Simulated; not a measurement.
**The gap of InAs (F-43m): a ladder of methods and an error budget**

The study climbs from cheap functionals to G0W0 on InAs (F-43m) and then asks what each convergence step is worth.

Main program and level: unnamed code; density functionals, hybrids, G0W0, plane waves, PAW.

Report form: the programs' logs are mostly left out.

The database entry behind the starting cell differs from later determinations by our own check (about 0.4 % short), so it need not match the best structure at ambient conditions.

In doubt: masses and optical values from hybrid runs of this build are listed as unsure (steps 9, 10), which bears on the screening that GW takes from such a start.

**1. The structure**

The structure is cubic, space group F-43m (No. 216). The conventional cell has a = 6.036 Å, b = 6.036 Å, c = 6.036 Å, α = 90.00°, β = 90.00°, γ = 90.00°. In has 4 As at 2.61 Å nearest. Nearest to As lie 4 In at 2.61 Å. Farther neighbours are not listed.

The cell and positions come from the Crystallography Open Database and are kept as given unless a step says otherwise.

**2. r2SCAN bands**

The cheap functional maps the bands first; the places of the edges decide which points the dearer methods must see.

This step: DFT, r2SCAN, plane waves, PAW; PAW set soft_1.

input.yaml reads:

```yaml
crystal:
  lattice:
    - [0.0, 3.018, 3.018]
    - [3.018, 0.0, 3.018]
    - [3.018, 3.018, 0.0]
  atoms:
    - { symbol: In, position: [0.0, 0.0, 0.0] }
    - { symbol: As, position: [0.25, 0.25, 0.25] }
kpoints:
  mp_grid: { grid: [6, 6, 6] }
  band_path:
    path:
      - [[0.0, 0.0, 0.0], [-0.5, -0.5, 0.0], [-0.375, -0.375, 0.25]]
      - [[-0.375, 0.0, 0.375], [0.0, 0.0, 0.0], [0.0, 0.0, 0.5], [-0.5, -0.25, 0.25], [-0.5, -0.5, 0.0]]
    npoints: 10
hamiltonian:
  xc: r2scan
  pseudopotentials: { kind: paw, paw: { folder: soft_1 } }
scf:
  occupations: { method: fermi_dirac, width: 0.02 }
  n_extra_bands: 4
output:
  eigenvalues: true
  write_density: true
  write_potential: true
  elf: true
  volumetric_format: npy
```

The run is started by

```bash
$ dft run input.yaml --threads 3 --pin off --max-ram 92160MiB --backend cuda --events-out ev --progress --plain --runs-dir out --devices 1 --max-vram 13GiB
```

The job ended after 7.8 s (1 × NVIDIA H100 80GB HBM3 (shared by 6 runs) with 3 threads of AMD EPYC 7R13 (Zen 3), shared host; peak memory 0.99 GiB; 4.9 s of CPU time).

Numbers from this step:

```
filled bands         : 14
gap                  : 0.2759 eV
valence top at       : Γ
conduction bottom at : Γ
least direct gap     : 0.2759 eV
```

The gap is direct, at Γ.

The electronic bands at the labelled points (eV, zero at the top of the highest nominally filled band):

```csv
point,band 11,band 12,band 13,band 14,band 15,band 16,band 17,band 18
Γ,-12.33,0.00,0.00,0.00,0.28,4.28,4.28,4.28
halfway,-11.48,-3.68,-1.47,-1.47,2.58,3.15,6.75,6.75
X,-10.20,-5.96,-2.41,-2.41,1.82,2.36,9.87,9.99
halfway,-10.19,-5.92,-2.83,-2.31,2.10,3.00,8.89,9.20
U,-10.22,-5.81,-3.38,-2.02,2.42,4.65,7.89,7.95
jump to K,-10.22,-5.81,-3.38,-2.02,2.42,4.65,7.89,7.95
halfway,-11.40,-4.10,-2.08,-0.60,2.75,4.90,5.20,5.53
Γ,-12.33,0.00,0.00,0.00,0.28,4.28,4.28,4.28
halfway,-11.69,-3.71,-0.59,-0.59,1.63,5.02,5.02,5.61
L,-10.77,-5.90,-1.02,-1.02,1.34,5.05,5.05,7.30
halfway,-10.49,-5.74,-2.80,-1.70,3.19,4.40,6.25,7.60
W,-10.14,-5.80,-3.06,-2.96,4.59,4.63,5.52,6.52
halfway,-10.17,-5.88,-2.75,-2.71,2.77,3.24,7.91,8.24
X,-10.20,-5.96,-2.41,-2.41,1.82,2.36,9.87,9.99
```

Electrostatic potential energy in the ac plane of a cell with a along [110], b along [-110] and c along [001] of the cube at fractional y = 0.000, with atoms of In and As within 0.2 Å of it. With pseudopotentials it is smooth inside the atoms' cores, unlike the true potential.

Ten even steps from '0' (-30 eV) to '9' (12 eV), each cell a mean:
```
003788888510003788888510
126875567741126875567741
578757865876578757865876
898669985898898669985898
999659975899999659975899
999855657999999855657999
999987679999999987679999
999999999999999999999999
999999999999999999999999
999999999999999999999999
999999999999999999999999
999999999999999999999999
889999999988889999999988
357899999864357899999864
014899998620014899998620
002799998500002799998500
```
Columns run along a (8.5 Å; values clipped at the 3rd and 97th percentile), rows up along c (6.0 Å), edges of the conventional cell, whose origin can differ from the input's. Atoms in or near the plane, at fractional coordinates: In at (0.50, 0.00), In at (0.00, 0.00), As at (0.75, 0.75), As at (0.25, 0.75).

Valence density in the ac plane of a cell with a along [110], b along [-110] and c along [001] of the cube at fractional y = 0.000, with atoms of In and As within 0.2 Å of it. It is the smooth field of the valence electrons, not physical close to the nuclei.

Ten steps, logarithmic in the rise over the least value, from '0' (0 e/Å³) to '9' (33 e/Å³), each cell a mean:
```
653111111246653111111246
432122221124432122221124
111236642111111236642111
001249972100001249972100
000148962100000148962100
000123421000000123421000
000011110000000011110000
000000000000000000000000
000000000000000000000000
000000000000000000000000
000000000000000000000000
000000000000000000000000
100000000000100000000000
321000000012321000000012
642000000135642000000135
763100000256763100000256
```
Columns run along a (8.5 Å), rows up along c (6.0 Å), edges of the conventional cell, whose origin can differ from the input's. Atoms in or near the plane, at fractional coordinates: In at (0.50, 0.00), In at (0.00, 0.00), As at (0.75, 0.75), As at (0.25, 0.75).

**3. r2SCAN+SOC**

The many-body steps leave out spin-orbit coupling, so its effect is taken from a two-component run, with twice the bands.

This step: DFT, r2SCAN with spin-orbit coupling, plane waves, PAW; PAW set soft_1.

input.yaml reads:

```yaml
crystal:
  lattice:
    - [0.0, 3.018, 3.018]
    - [3.018, 0.0, 3.018]
    - [3.018, 3.018, 0.0]
  atoms:
    - { symbol: In, position: [0.0, 0.0, 0.0] }
    - { symbol: As, position: [0.25, 0.25, 0.25] }
kpoints:
  mp_grid: { grid: [6, 6, 6] }
  band_path:
    path:
      - [0.0, 0.0, 0.0]
      - [-0.5, -0.5, 0.0]
      - [-0.375, -0.375, 0.25]
      - [-0.375, 0.0, 0.375]
      - [0.0, 0.0, 0.5]
      - [-0.5, -0.25, 0.25]
    npoints: 1
hamiltonian:
  xc: r2scan
  pseudopotentials: { kind: paw_fr, paw: { folder: soft_1 } }
scf:
  occupations: { method: fermi_dirac, width: 0.02 }
  n_extra_bands: 8
magnetization:
  noncollinear: true
  spin_orbit: true
output:
  eigenvalues: true
```

Elapsed: 7.5 s, on 1 × NVIDIA H100 80GB HBM3 (shared by 6 runs) with 3 threads; peak memory 1.1 GiB; 7.8 s of CPU time.

Numbers from this step:

* gap: 0.1702 eV
* valence top at: Γ
* conduction bottom at: Γ
* least direct gap: 0.1702 eV

The gap stands −0.11 eV against r2SCAN.

**4. HSE06**

HSE06 mixes in a quarter of exact exchange at short range. Exchange couples all pairs of k points, which makes a full band path dear, so levels are read on the mesh and at chosen points.

This step: DFT, HSE06, plane waves, PAW; PAW set soft_1.

input.yaml, the sections that differ from step 3:

```yaml
kpoints:
  mp_grid: { grid: [4, 4, 4] }
  band_path:
    path:
      - [0.0, 0.0, 0.0]
      - [-0.5, -0.5, 0.0]
      - [-0.375, -0.375, 0.25]
      - [-0.375, 0.0, 0.375]
      - [0.0, 0.0, 0.5]
      - [-0.5, -0.25, 0.25]
    npoints: 1
hamiltonian:
  xc: hse06
  pseudopotentials: { kind: paw, paw: { folder: soft_1 } }
scf:
  occupations: { method: fixed }
  n_extra_bands: 4
# crystal, output: as in step 3
# magnetization: removed
```

It took 12 s on 1 × NVIDIA H100 80GB HBM3 (shared by 6 runs) with 3 threads; peak memory 1.1 GiB.

Numbers from this step:

```yaml
gap: 0.6141 eV
valence_top_at: Γ
conduction_bottom_at: Γ
least_direct_gap: 0.6141 eV
```

The gap stands +0.34 eV against r2SCAN.

**5. HSE06+SOC**

This step: DFT, HSE06 with spin-orbit coupling, plane waves, PAW; PAW set soft_1.

input.yaml, the sections that differ from step 4:

```yaml
hamiltonian:
  xc: hse06
  pseudopotentials: { kind: paw_fr, paw: { folder: soft_1 } }
scf:
  occupations: { method: fermi_dirac, width: 0.02 }
  n_extra_bands: 8
magnetization:
  noncollinear: true
  spin_orbit: true
output:
  eigenvalues: true
  write_density: true
  write_potential: true
  elf: true
  volumetric_format: npy
# crystal, kpoints: as in step 4
```

Wall time 31 s (1 × NVIDIA H100 80GB HBM3 (shared by 6 runs) with 3 threads); peak memory 1.4 GiB.

This step gave:

| Property | Result |
| --- | --- |
| gap | 0.4905 eV |
| valence top at | Γ |
| conduction bottom at | Γ |
| least direct gap | 0.4905 eV |

The gap stands −0.12 eV against HSE06.

**6. G0W0, 8×8×8 mesh, 229 empty bands, screening to 150 eV, hard PAW files**

G0W0 replaces the xc potential by the self-energy, built once from these orbitals. Only a window of levels is corrected, while the sums run over the empty bands that the input names. This step takes hard PAW files.

This step: G0W0 on r2SCAN, plane waves, PAW.

input.yaml reads:

```yaml
crystal:
  lattice:
    - [0.0, 3.018, 3.018]
    - [3.018, 0.0, 3.018]
    - [3.018, 3.018, 0.0]
  atoms:
    - { symbol: In, position: [0.0, 0.0, 0.0] }
    - { symbol: As, position: [0.25, 0.25, 0.25] }
kpoints:
  mp_grid: { grid: [8, 8, 8] }
hamiltonian:
  xc: r2scan
  pseudopotentials: { kind: paw, source: dft }
scf:
  occupations: { method: fixed }
gw:
  n_empty_bands: 229
  ecut_chi: 150
  qp_bands: [v2, c2]
  qp_kpoints: band_edges
  screening: { model: contour_deformation }
```

The job ended after 2 min (1 × NVIDIA H100 80GB HBM3 (shared by 6 runs) with 3 threads; peak memory 2.2 GiB).

This step gave:

| Item | Value |
| --- | --- |
| bands summed | 247 |
| RPA ε∞ on this mesh (eigenvalues) | 77.05, 77.05, 77.05 |
| plane waves in the screening matrix | 259 |
| G0W0 gap on the mesh | 0.5137 eV |
| k of the valence top | 0, 0, 0 |
| k of the conduction bottom | 0, 0, 0 |
| starting gap on the mesh | 0.2817 eV |
| least direct G0W0 gap on the computed points | 0.5137 eV |

The gap on the mesh goes from 0.28 eV to 0.51 eV, a correction of +0.23 eV. Between the two edge states, bare exchange in place of the xc potential would open the gap by 4.42 eV, and correlation takes back 4.19 eV.

**7. G0W0, 8×8×8 mesh, 493 empty bands, screening to 250 eV, hard PAW files**

Another rung: the empty bands reach about as high as the screening cutoff, so the two stay in balance.

input.yaml: that of step 6 with these lines changed.

```diff
@@ -16,4 +16,4 @@
 gw:
-  n_empty_bands: 229
-  ecut_chi: 150
+  n_empty_bands: 493
+  ecut_chi: 250
   qp_bands: [v2, c2]
```

Elapsed: 5.9 min, on 1 × NVIDIA H100 80GB HBM3 (shared by 6 runs) with 3 threads; peak memory 4 GiB.

This step gave:

| Item | Value |
| --- | --- |
| bands summed | 511 |
| RPA ε∞ on this mesh (eigenvalues) | 77.06, 77.06, 77.06 |
| plane waves in the screening matrix | 531 |
| q-points in the mesh | 512 |
| G0W0 gap on the mesh | 0.4777 eV |
| k of the valence top | 0, 0, 0 |
| k of the conduction bottom | 0, 0, 0 |
| starting gap on the mesh | 0.2817 eV |
| Z at the valence top | 0.7356 |
| Z at the conduction bottom | 0.7552 |
| least direct G0W0 gap on the computed points | 0.4777 eV |

Against the run with 8×8×8 mesh, 229 empty bands, screening to 150 eV, hard PAW files, the gap moves by −0.04 eV.

Limits: finite bands, cutoff and mesh; mesh may overstate the screening; no spin-orbit coupling. v1 is the top filled band, c1 the lowest empty one. Levels before and after the correction, in eV, zero at the valence-band top of each column:

```csv
,conduction bottom,valence top
Kohn-Sham,0.28,0.00
G0W0,0.48,0.00
```

```csv
,level,occupation,energy (eV)
Kohn-Sham,Γ v2-v1,2,0.000
Kohn-Sham,Γ c1,0,0.282
Kohn-Sham,Γ c2,0,4.285
G0W0,Γ v2-v1,2,0.000
G0W0,Γ c1,0,0.478
G0W0,Γ c2,0,4.576
```

The parts of the quasiparticle energy at the two band edges (eV; QP = start + Σx + Σc − Vxc):

```csv
run,edge,start,Σx,Σc,Vxc,Z,QP
247 bands,valence top,8.59,-16.51,0.87,-15.36,0.74,8.30
247 bands,conduction bottom,8.87,-11.26,-3.32,-14.53,0.76,8.82
511 bands,valence top,8.59,-16.51,0.78,-15.36,0.74,8.21
511 bands,conduction bottom,8.87,-11.26,-3.45,-14.53,0.76,8.69
```

**8. G0W0@r2SCAN, 10×10×10 mesh, 229 empty bands, screening to 150 eV, hard PAW files**

A second mesh at equal bands and cutoff isolates the sampling error. Bands and cutoff differ from the step before, so it is read against an earlier run that matches them.

input.yaml: that of step 7 with these lines changed.

```diff
@@ -9,3 +9,3 @@
 kpoints:
-  mp_grid: { grid: [8, 8, 8] }
+  mp_grid: { grid: [10, 10, 10] }
 hamiltonian:
@@ -16,4 +16,4 @@
 gw:
-  n_empty_bands: 493
-  ecut_chi: 250
+  n_empty_bands: 229
+  ecut_chi: 150
   qp_bands: [v2, c2]
```

It took 4.2 min on 1 × NVIDIA H100 80GB HBM3 (shared by 6 runs) with 3 threads; peak memory 2.8 GiB.

This step gave:

* bands summed: 247
* RPA ε∞ on this mesh (eigenvalues): 44.52, 44.52, 44.52
* plane waves in the screening matrix: 259
* G0W0 gap on the mesh: 0.5200 eV
* k of the valence top: 0, 0, 0
* k of the conduction bottom: 0, 0, 0
* starting gap on the mesh: 0.2821 eV
* least direct G0W0 gap on the computed points: 0.5200 eV

Against the run with 8×8×8 mesh, 229 empty bands, screening to 150 eV, hard PAW files, the gap moves by +0.006 eV.

**9. G0W0@HSE06, 8×8×8 mesh, 493 empty bands, screening to 250 eV, hard PAW files**

The same correction from a different start measures what one shot leaves open. Bands and cutoff differ from the step before, so it is read against an earlier run that matches them.

This step: G0W0 on HSE06, plane waves, PAW.

input.yaml, the sections that differ from step 8:

```yaml
kpoints:
  mp_grid: { grid: [8, 8, 8] }
hamiltonian:
  xc: hse06
  pseudopotentials: { kind: paw, source: dft }
gw:
  n_empty_bands: 493
  ecut_chi: 250
  qp_bands: [v2, c2]
  qp_kpoints: band_edges
  screening: { model: contour_deformation }
# crystal, scf: as in step 8
```

Wall time 6 min (1 × NVIDIA H100 80GB HBM3 (shared by 6 runs) with 3 threads); peak memory 8 GiB.

Numbers from this step:

```
bands summed                                 : 511
RPA ε∞ on this mesh (eigenvalues)            : 19.21, 19.21, 19.21
plane waves in the screening matrix          : 531
G0W0 gap on the mesh                         : 0.6599 eV
k of the valence top                         : 0, 0, 0
k of the conduction bottom                   : 0, 0, 0
starting gap on the mesh                     : 0.5612 eV
least direct G0W0 gap on the computed points : 0.6599 eV
```

Against the run with 8×8×8 mesh, 493 empty bands, screening to 250 eV, hard PAW files on r2SCAN, the gap moves by +0.18 eV, while the start moved by +0.28 eV.

**10. G0W0@PBE0, 8×8×8 mesh, 493 empty bands, screening to 250 eV, hard PAW files**

This step: G0W0 on PBE0, plane waves, PAW.

input.yaml: that of step 9 with these lines changed.

```diff
@@ -11,3 +11,3 @@
 hamiltonian:
-  xc: hse06
+  xc: pbe0
   pseudopotentials: { kind: paw, source: dft }
```

Elapsed: 5 min, on 1 × NVIDIA H100 80GB HBM3 (shared by 6 runs) with 3 threads; peak memory 7.8 GiB.

This step gave:

- bands summed: 511
- RPA ε∞ on this mesh (eigenvalues): 10.47, 10.47, 10.47
- plane waves in the screening matrix: 531
- G0W0 gap on the mesh: 0.8407 eV
- k of the valence top: 0, 0, 0
- k of the conduction bottom: 0, 0, 0
- starting gap on the mesh: 1.078 eV
- least direct G0W0 gap on the computed points: 0.8407 eV

Against the run with 8×8×8 mesh, 493 empty bands, screening to 250 eV, hard PAW files on HSE06, the gap moves by +0.18 eV, while the start moved by +0.52 eV.

**11. The ladder**

Times are wall times on 1 × NVIDIA H100 80GB HBM3 (shared by 6 runs) with 3 threads of AMD EPYC 7R13 (Zen 3), shared host, good to a factor of about two. G0W0 rows are gaps on the mesh, lowered by the amount that the mesh misses the start's edges, a rough step that assumes the same correction there.

```csv
level,gap (eV),least direct gap (eV),time
r2SCAN,0.28,0.28,7.8 s
r2SCAN+SOC,0.17,0.17,7.5 s
HSE06,0.61,0.61,12 s
HSE06+SOC,0.49,0.49,31 s
"G0W0@r2SCAN (229 empty bands, hard PAW)",0.51,-,2 min
"G0W0@r2SCAN (493 empty bands, hard PAW)",0.48,-,5.9 min
"G0W0@r2SCAN (229 empty bands, 10×10×10, hard PAW)",0.52,-,4.2 min
"G0W0@HSE06 (493 empty bands, hard PAW)",0.66,-,6 min
"G0W0@PBE0 (493 empty bands, hard PAW)",0.84,-,5 min
```

**12. Adding up the best estimate**

```csv
term,eV,running total (eV)
"G0W0 on the mesh, top rung",0.478,0.478
"to the limit, by a line in one over the bands through the two top rungs",−0.034,0.444
shift on 10×10×10 less that on 8×8×8,+0.006,0.450
"spin-orbit change, from r2SCAN",−0.106,0.344
```

Changes that are not added in, each against a run with equal bands and cutoff:

```csv
change,eV
start HSE06,+0.18
start PBE0,+0.36
```

**13. Results**

| Item | Value |
| --- | --- |
| r2SCAN gap | 0.28 eV, direct |
| HSE06 | 0.61 eV |
| G0W0, top rung on the mesh | 0.48 eV |
| best estimate, G0W0@r2SCAN with spin-orbit change | 0.34 eV |
| GW settings of the top rung | 8×8×8 mesh, 493 empty bands, screening to 250 eV, hard PAW files |
| known limits | one-shot GW, static lattice; mesh may overstate the screening |

In words: The best estimate for G0W0@r2SCAN is 0.34 eV, direct on the mesh, against 0.17 eV at the start (both with spin-orbit coupling). The limit rests on the two highest rungs, unchecked by another pair. Of the changes left open the largest, +0.36 eV, comes from starting at PBE0. Among the functionals HSE06 comes nearest: +0.16 eV from the estimate without its spin-orbit term (0.45 eV). r2SCAN is about as near. All runs took 24 min, 96 % of it in G0W0. The RPA ε∞ on this mesh reaches over 25; with a narrow direct gap a coarse mesh can overstate it, and the correction is then too small.

[Paths, hosts, dates, memory and timing lines, banners, echoed tables and standing remarks are left out of the program output.]

[Logs are printed without paths, hosts, clocks, repeated set-up lines and the standing remarks that a program may print on its own settings, such as how far it seeks lower states.]

[Runs of the session that timed out or met a known fault of the program may be left out.]

[Cells called generated may have been cut or substituted from an entry of the Crystallography Open Database or the Materials Project.]

[Hosts, paths, dates, database ids (printed as entryN), source tags and the programs' standing remarks are cut or masked in the printed files.]
